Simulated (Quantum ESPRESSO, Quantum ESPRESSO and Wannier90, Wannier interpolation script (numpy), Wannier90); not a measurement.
# Strain and the Hall conductivities of Re

Aim: follow the Hall conductivities of Re as the cell is strained.

Program: Quantum ESPRESSO and Wannier90. Level of theory: PBE, plane waves, spinors with spin–orbit coupling; Wannier interpolation. Results are calculated unless marked as measured.

### 1. The starting structure

It takes space group P6_3/mmc (No. 194, hexagonal). Conventional cell: a = 2.761 Å, b = 2.761 Å, c = 4.458 Å, α = 90.00°, β = 90.00°, γ = 120.00°. Nearest to Re lie 12 Re at 2.74 to 2.76 Å.

The cell is taken from the Crystallography Open Database. 

### 2. SCF on spinors, Quantum ESPRESSO

Without spin–orbit coupling the spin Hall conductivity of a non-magnetic crystal vanishes, so the run uses two-component states. It also sets the energy scale for the windows of the Wannier step.

scf.in

```
&control
  calculation = 'scf', prefix = 'w', outdir = './tmp', pseudo_dir = './pseudo'
/
&system
  ibrav = 0, nat = 2, ntyp = 1
  ecutwfc = 61
  occupations = 'smearing', smearing = 'fd', degauss = 0.003675
  nbnd = 55
  noncolin = .true., lspinorb = .true.
/
&electrons
  conv_thr = 1e-09, mixing_beta = 0.4, mixing_mode = 'plain', electron_maxstep = 100
/
CELL_PARAMETERS angstrom
 2.76080000 0.00000000 0.00000000
 -1.38040000 2.39092293 0.00000000
 0.00000000 0.00000000 4.45820000
ATOMIC_SPECIES
 Re 1.0 Re.upf
ATOMIC_POSITIONS crystal
 Re 0.33333333 0.66666667 0.25000000
 Re 0.66666667 0.33333333 0.75000000
K_POINTS automatic
 9 9 5 0 0 0
```

On the command line:

```console
$ OMP_NUM_THREADS=1 mpirun -n 4 pw.x -nk 4 -in scf.in > scf.out
```

Log:

```text
[excerpt: banner, timings and solver notes left out]
Program PWSCF v.7.5 starts
     bravais-lattice index     =            0
     lattice parameter (alat)  =       5.2172  a.u.
     unit-cell volume          =     198.5897 (a.u.)^3
     number of atoms/cell      =            2
     number of atomic types    =            1
     number of electrons       =        30.00
     number of Kohn-Sham states=           55
[...]
Called by electrons:
     Called by c_bands:
     Called by *egterg:
     Called by h_psi:
                                        0.00s GPU  (     333 calls)
     General routines
     Parallel routines
=------------------------------------------------------------------------------=
   JOB DONE.
=------------------------------------------------------------------------------=
=------------------------------------------------------------------------------=
   JOB DONE.
=------------------------------------------------------------------------------=
[key lines of the parts left out:]
!    total energy              =    -347.83709377 Ry
the Fermi energy is    24.1600 ev
convergence has been achieved in   8 iterations
```

The job ended after 19 s (4 MPI ranks of Intel Xeon Platinum 8488C (Sapphire Rapids), shared host).

Read from the output:

```
Fermi energy : 24.16 eV
```

The run, held to time reversal, converged; its Fermi energy lies at 24.16 eV on this program's zero.

### 3. States on the Wannier mesh

This interface needs every point of a uniform mesh, without symmetry, and many empty states for the outer window.

nscf.in

```
&control
  calculation = 'nscf', prefix = 'w', outdir = './tmp', pseudo_dir = './pseudo', verbosity = 'low'
/
&system
  ibrav = 0, nat = 2, ntyp = 1
  ecutwfc = 61
  occupations = 'smearing', smearing = 'fd', degauss = 0.003675
  nbnd = 90
  noncolin = .true., lspinorb = .true.
  nosym = .true., noinv = .true.
/
&electrons
  conv_thr = 1e-09, mixing_beta = 0.4, mixing_mode = 'plain', electron_maxstep = 100, diago_full_acc = .true.
/
CELL_PARAMETERS angstrom
 2.76080000 0.00000000 0.00000000
 -1.38040000 2.39092293 0.00000000
 0.00000000 0.00000000 4.45820000
ATOMIC_SPECIES
 Re 1.0 Re.upf
ATOMIC_POSITIONS crystal
 Re 0.33333333 0.66666667 0.25000000
 Re 0.66666667 0.33333333 0.75000000
K_POINTS crystal
108
 0.0000000000 0.0000000000 0.0000000000 0.00925926
 0.0000000000 0.0000000000 0.3333333333 0.00925926
 0.0000000000 0.0000000000 0.6666666667 0.00925926
 ... (the rest of the uniform mesh)
```

On the command line:

```console
$ OMP_NUM_THREADS=1 mpirun -n 4 pw.x -nk 4 -in nscf.in > nscf.out
```

Log:

```text
[excerpt: banner, timings and solver notes left out]
[banner, memory and clock lines left out]
     bravais-lattice index     =            0
     lattice parameter (alat)  =       5.2172  a.u.
     unit-cell volume          =     198.5897 (a.u.)^3
     number of atoms/cell      =            2
     number of atomic types    =            1
     number of electrons       =        30.00
     number of Kohn-Sham states=           90
     kinetic-energy cutoff     =      61.0000  Ry
     charge density cutoff     =     244.0000  Ry
[...]
Dense  grid:    12803 G-vectors     FFT dimensions: (  25,  25,  45)
     The potential is recalculated from file :
     ./tmp/w.save/charge-density
     Starting wfcs are   40 randomized atomic wfcs +   50 random wfcs
     Band Structure Calculation
     End of band structure calculation
     Number of k-points >= 100: set verbosity='high' to print the bands.
     the Fermi energy is    24.0291 ev
     (compare with:    24.1600 eV, computed in scf)
     XML data file, pseudopotentials, collected wavefunctions
                                        0.00s GPU  (    1021 calls)
                                        0.00s GPU  (    1021 calls)
```

Wall time 74 s (4 MPI ranks).

### 4. The interface to Wannier90

Overlaps between neighbouring points give spreads and the position operator; the spin matrices serve the spin current.

pw2wan.in

```
&inputpp
  outdir = './tmp', prefix = 'w', seedname = 'w'
  write_mmn = .true., write_amn = .true., write_spn = .true., spn_formatted = .true.
/
```

On the command line:

```console
$ OMP_NUM_THREADS=1 mpirun -n 4 pw2wannier90.x -in pw2wan.in > pw2wannier90.out
```

Log:

```text
[excerpt: banner, timings and solver notes left out]
[banner, memory and clock lines left out]
     Reading nscf_save data
     ./tmp/w.save/
     IMPORTANT: XC functional enforced from input :
     Exchange-correlation= PBE
                           (   1   4   3   4   0   0   0)
     Any further DFT definition will be discarded
     Please, verify this is what you really want
     Reading collected, re-writing distributed wavefunctions
      Spin CASE ( non-collinear )
  Wannier mode is: standalone
  -----------------
  *** Reading nnkp
  -----------------
[...]
-0.000005    0.577353    0.403705  1  1  1    1.000000
[... cut ...]
  *** Compute  A projections
  Number of local k points =      108
  AMN calculated
  ---------------
  *** Compute  M
  ---------------
  Number of local k points =      108
  MMN calculated
  ------------------
  *** Compute  Spin
  ------------------
  Number of local k points =      108
  SPIN calculated
  *** Orbital terms are not computed
  *** SHC terms are not computed
  ----------------
  *** Write bands
  ----------------
  *** Plot info is not printed
  *** Parity info is not printed
  ------------
  *** Stop pp
  ------------
     Internal routines:
     Internal routines:
```

The job ended after 22 s (4 MPI ranks; 89 s of CPU time).

### 5. Wannier90

The subspace is chosen for smoothness across the zone with the frozen states kept; with no localisation steps the functions are the projections of the trial orbitals on that subspace.

w.win

```
num_wann = 36
num_bands = 74
exclude_bands = 1-16
dis_win_max = 67.49
dis_froz_max = 27.16
dis_num_iter = 100
dis_conv_tol = 1e-7
dis_mix_ratio = 0.8
num_iter = 0
conv_tol = 1e-6
conv_window = 4
num_print_cycles = 50
guiding_centres = true
spinors = true
spn_formatted = true
write_u_matrices = true
begin projections
f=0.333333,0.666667,0.250000:s;p;d
f=0.666667,0.333333,0.750000:s;p;d
end projections
begin unit_cell_cart
ang
 2.76080000 0.00000000 0.00000000
 -1.38040000 2.39092293 0.00000000
 0.00000000 0.00000000 4.45820000
end unit_cell_cart
begin atoms_frac
Re 0.33333333 0.66666667 0.25000000
Re 0.66666667 0.33333333 0.75000000
end atoms_frac
mp_grid = 6 6 3
begin kpoints
 0.0000000000 0.0000000000 0.0000000000
 0.0000000000 0.0000000000 0.3333333333
 0.0000000000 0.0000000000 0.6666666667
 ... (the rest of the uniform mesh)
end kpoints
```

On the command line:

```console
$ OMP_NUM_THREADS=1 mpirun -n 4 wannier90.x w > wannier90.out
```

Log:

```text
[excerpt: banners, tables of k-points and intermediate centres left out]
                                    SYSTEM
                                    ------
                              Lattice Vectors (Ang)
                    a_1     2.760800   0.000000   0.000000
                    a_2    -1.380400   2.390923   0.000000
                    a_3     0.000000   0.000000   4.458200
                   Unit Cell Volume:      29.42795  (Ang^3)
                        Reciprocal-Space Vectors (Ang^-1)
                    b_1     2.275857   1.313967  -0.000000
[...]
 All done: wannier90 exiting
```

Wannier90's subspace iteration was stopped at its cap, which is common practice; the check of the interpolation is the first test of the model.

Numbers from this step:

- gauge-invariant spread: 32.37 Å²
- diagonal spread: 0.07970 Å²
- off-diagonal spread: 22.90 Å²
- total spread: 55.35 Å²

Interpolated by postw90 (geninterp) along a path through the zone, the model misses the run's bands near the Fermi energy by 22 meV r.m.s. (164 meV at most).

### 6. Sums over the zone

The spin Berry curvature peaks sharply where spin–orbit coupling splits states near the Fermi energy, so the sum is repeated on finer meshes, and a temperature smooths the occupation step.

A script takes Wannier90's subspace and gauge as they are, with no iterations of its own, and reads the exact spin matrices. Pairs of states closer than 0.02 eV are damped in the spin and orbital sums (the key broadening serves the optics alone). Meshes are rounded to multiples of the Wannier mesh, and the results are averaged over the point group, which imposes its zeros and equalities. 

berry.in

```
seed = w
model = wannier90
reduce_mesh = true
fermi_energy = 24.15999
temperature = 300
threads = 4
electrons = 14
meshes = 24 24 12  54 54 27  78 78 39
outer_window = 14.12 67.49
frozen_window = 14.12 27.16
broadening = 0.05
```

On the command line:

```console
$ python berry.py berry.in
```

Log:

```text
Wannier interpolation of Berry-phase quantities

 bands 74, functions 36, k-points 108 (6 6 3), neighbours 8
 states in the outer window: 66 to 72; frozen: 14 to 20
 subspace: Omega_I = 32.3719 A^2 [...]; least singular value of the projections 5.30e-02; [...]; share on the trial orbitals 0.9807
 total spread 55.3487 A^2
   n      centre (A)                     spread (A^2)
   1    0.0000    1.5939    1.1146     2.0776
   2    0.0000    1.5939    1.1146     2.0776
   3    0.0000    1.5940    1.1146     2.2494
   4    0.0000    1.5940    1.1146     2.2494
   5    0.0000    1.6520    1.1145     2.3028
   6    0.0000    1.6520    1.1145     2.3028
[...]
sums are averaged over 48 operations of the point group (24 with time reversal)
 Fermi level of the model for 14 electrons at 300 K: 24.1935 eV (+34 meV from the typed one)
 model ready after 6 s

 anomalous Hall conductivity at the Fermi level (S/cm)
   mesh            T = 0: yz          zx          xy    |  T: yz          zx          xy       seconds   points summed
   24   24   12          0.0         0.0         0.0  |         0.0         0.0         0.0       5.4      6912
   54   54   27          0.0         0.0         0.0  |         0.0         0.0         0.0       5.1      6480
   78   78   39          0.0         0.0         0.0  |         0.0         0.0         0.0      12.1     15876
 mesh 24 24 12: spin Hall z:xy x:yz y:zx    -260.1    -493.0    -517.1; orbital    4883.0    6200.6    5449.4; Nernst   0.000   0.000   0.000
 mesh 54 54 27: spin Hall z:xy x:yz y:zx    -248.5    -505.8    -515.8; orbital    4880.3    6053.1    5403.3; Nernst   0.000   0.000   0.000
 mesh 78 78 39: spin Hall z:xy x:yz y:zx    -253.7    -513.4    -519.3; orbital    4871.6    6082.4    5416.8; Nernst   0.000   0.000   0.000
 largest part removed by the averaging on the shifted mesh 24 24 12 (noise of model and mesh): ahc 0, shc 11, ohc 51

 at the Fermi level, T = 300 K: states below 14.000, density of states 1.358 /eV a cell
[...]
plasma energies xx yy zz (eV):    6.011    6.011    6.785
[...]
spin Hall conductivity ((hbar/e) S/cm); rows current, columns field
   x         0.0        0.0        0.0
             0.0        0.0     -513.4
             0.0      519.3        0.0
   y         0.0        0.0      513.4
             0.0        0.0        0.0
          -519.3        0.0        0.0
   z         0.0     -253.7        0.0
           253.7        0.0        0.0
             0.0        0.0        0.0
 orbital (atom-centred) Hall conductivity ((hbar/e) S/cm); rows current, columns field
   x         0.0        0.0        0.0
             0.0        0.0     6082.4
             0.0    -5416.8        0.0
   y         0.0        0.0    -6082.4
             0.0        0.0        0.0
          5416.8        0.0        0.0
   z         0.0     4871.6        0.0
         -4871.6        0.0        0.0
             0.0        0.0        0.0
[...]
done after 29 s
```

Elapsed: 29 s, on 4 threads; peak memory 0.49 GiB.

Counting electrons on the dense mesh moves the Fermi energy by +34 meV from the typed one; the mesh and smearing of the self-consistent run and the miss of the model all enter. All sums of the script use the moved value.

The model follows the run's bands within 1.5 eV of the Fermi energy to 22 meV r.m.s. and 164 meV at worst, inside the 50 and 400 meV that were set as limits.

On the meshes from coarse to fine the spin Hall component z:xy at 300 K reads -260, -248 and -254 (hbar/e) S/cm. The last step changes it by about 2 %, so at the Fermi energy the sum has settled for this model.

T = 300 K, mesh [78, 78, 39]. The spin Hall conductivity by shift of the Fermi energy, zero at the neutral filling; values in (hbar/e) S/cm:

| shift of the Fermi energy (eV) | z:xy | x:yz | y:zx |
| --- | --- | --- | --- |
| -1.50 | -1176 | -1669 | -1808 |
| -1.40 | -1379 | -1670 | -1756 |
| -1.35 | -1401 | -1583 | -1661 |
| -1.25 | -1244 | -1368 | -1500 |
| -1.20 | -1202 | -1273 | -1409 |
| -1.10 | -1079 | -1062 | -1066 |
| -1.00 | -892 | -850 | -803 |
| -0.95 | -925 | -816 | -848 |
| -0.85 | -1117 | -962 | -1186 |
| -0.75 | -953 | -935 | -1184 |
| -0.70 | -796 | -865 | -1110 |
| -0.60 | -531 | -701 | -923 |
| -0.55 | -444 | -643 | -886 |
| -0.45 | -347 | -589 | -909 |
| -0.35 | -318 | -521 | -854 |
| -0.30 | -287 | -553 | -787 |
| -0.20 | -136 | -672 | -663 |
| -0.10 | -139 | -676 | -595 |
| -0.05 | -190 | -607 | -559 |
| 0.00 | -254 | -513 | -519 |
| 0.05 | -307 | -414 | -471 |
| 0.10 | -343 | -318 | -421 |
| 0.20 | -323 | -148 | -327 |
| 0.30 | -261 | -174 | -328 |
| 0.35 | -259 | -211 | -330 |
| 0.45 | -273 | -274 | -305 |
| 0.55 | -286 | -349 | -289 |
| 0.60 | -302 | -382 | -289 |
| 0.70 | -336 | -432 | -285 |
| 0.75 | -345 | -448 | -281 |
| 0.85 | -349 | -475 | -262 |
| 0.95 | -340 | -492 | -251 |
| 1.00 | -330 | -490 | -240 |
| 1.10 | -303 | -460 | -234 |
| 1.20 | -266 | -415 | -214 |
| 1.25 | -248 | -394 | -216 |
| 1.35 | -204 | -359 | -190 |
| 1.40 | -184 | -346 | -185 |
| 1.50 | -140 | -312 | -138 |

### 7. Self-consistent run, Quantum ESPRESSO

The cell is changed (volume strain -0.080, counted from the unstrained cell), and the chain is run anew.

The cell differs from the one that the last finished run ended in (a 2.761 → 2.685 Å, b 2.761 → 2.685 Å, c 4.458 → 4.336 Å).

scf.in: that of step 2 with these lines changed.

```diff
@@ -14,5 +14,5 @@
 CELL_PARAMETERS angstrom
- 2.76080000 0.00000000 0.00000000
- -1.38040000 2.39092293 0.00000000
- 0.00000000 0.00000000 4.45820000
+ 2.68512323 0.00000000 0.00000000
+ -1.34256162 2.32538493 0.00000000
+ 0.00000000 0.00000000 4.33599551
 ATOMIC_SPECIES
```

On the command line:

```console
$ OMP_NUM_THREADS=1 mpirun -n 4 pw.x -nk 4 -in scf.in > scf.out
```

Log:

```text
[excerpt: banner, timings and solver notes left out]
[banner, memory and clock lines left out]
     bravais-lattice index     =            0
     lattice parameter (alat)  =       5.0741  a.u.
     unit-cell volume          =     182.7025 (a.u.)^3
     number of atoms/cell      =            2
     number of atomic types    =            1
     number of electrons       =        30.00
     number of Kohn-Sham states=           55
[...]
The total energy is F=E-TS. E is the sum of the following terms:
     one-electron contribution =     -24.73694318 Ry
     hartree contribution      =      35.26337975 Ry
     xc contribution           =     -69.76315581 Ry
     ewald contribution        =    -288.57165842 Ry
     convergence has been achieved in   8 iterations
     XML data file, charge density, pseudopotentials, collected wavefunctions
                                        0.00s GPU  (     339 calls)
                                        0.00s GPU  (     339 calls)
[key lines of the parts left out:]
!    total energy              =    -347.80956293 Ry
the Fermi energy is    26.5988 ev
```

Run time: 18 s. Hardware: 4 MPI ranks.

Numbers from this step:

```
Fermi energy : 26.60 eV
```

The run, held to time reversal, converged; its Fermi energy lies at 26.60 eV on this program's zero.

### 8. Wannier90

Wannier90 is run for this member, with no localisation steps.

w.win: that of step 5 with these lines changed.

```diff
@@ -3,4 +3,4 @@
 exclude_bands = 1-16
-dis_win_max = 67.49
-dis_froz_max = 27.16
+dis_win_max = 71.77
+dis_froz_max = 29.6
 dis_num_iter = 100
@@ -22,5 +22,5 @@
 ang
- 2.76080000 0.00000000 0.00000000
- -1.38040000 2.39092293 0.00000000
- 0.00000000 0.00000000 4.45820000
+ 2.68512323 0.00000000 0.00000000
+ -1.34256162 2.32538493 0.00000000
+ 0.00000000 0.00000000 4.33599551
 end unit_cell_cart
```

On the command line:

```console
$ OMP_NUM_THREADS=1 mpirun -n 4 wannier90.x w > wannier90.out
```

Log:

```text
[excerpt: banners, tables of k-points and intermediate centres left out]
                                    SYSTEM
                                    ------
                              Lattice Vectors (Ang)
                    a_1     2.685123   0.000000   0.000000
                    a_2    -1.342562   2.325385   0.000000
                    a_3     0.000000   0.000000   4.335996
                   Unit Cell Volume:      27.07372  (Ang^3)
                        Reciprocal-Space Vectors (Ang^-1)
                    b_1     2.339999   1.350999  -0.000000
[...]
 All done: wannier90 exiting
```

Wannier90's subspace iteration was stopped at its cap, which is common practice; the check of the interpolation is the first test of the model.

This step gave:

```yaml
gauge_invariant_spread: 32.39 Å²
diagonal_spread: 0.2019 Å²
off_diagonal_spread: 23.36 Å²
total_spread: 55.95 Å²
```

Interpolated by postw90 (geninterp) along a path through the zone, the model misses the run's bands near the Fermi energy by 36 meV r.m.s. (248 meV at most).

[end of part 1 of 2]

[Logs and program files are shortened in this print: banners, set-up blocks, solver, clock and traceback lines can be left out without a mark of their own.]

[Logs are printed without paths, hosts, clocks, repeated set-up lines and the standing remarks that a program may print on its own settings, such as how far it seeks lower states.]

[Hosts, paths, dates, database ids (printed as entryN), source tags and the programs' standing remarks are cut or masked in the printed files.]

[Where a cell is said to come from a database of computed structures, the database is the Materials Project.]

[Lattice constants of own cells that a recipe calls measured were typed without a cited source.]
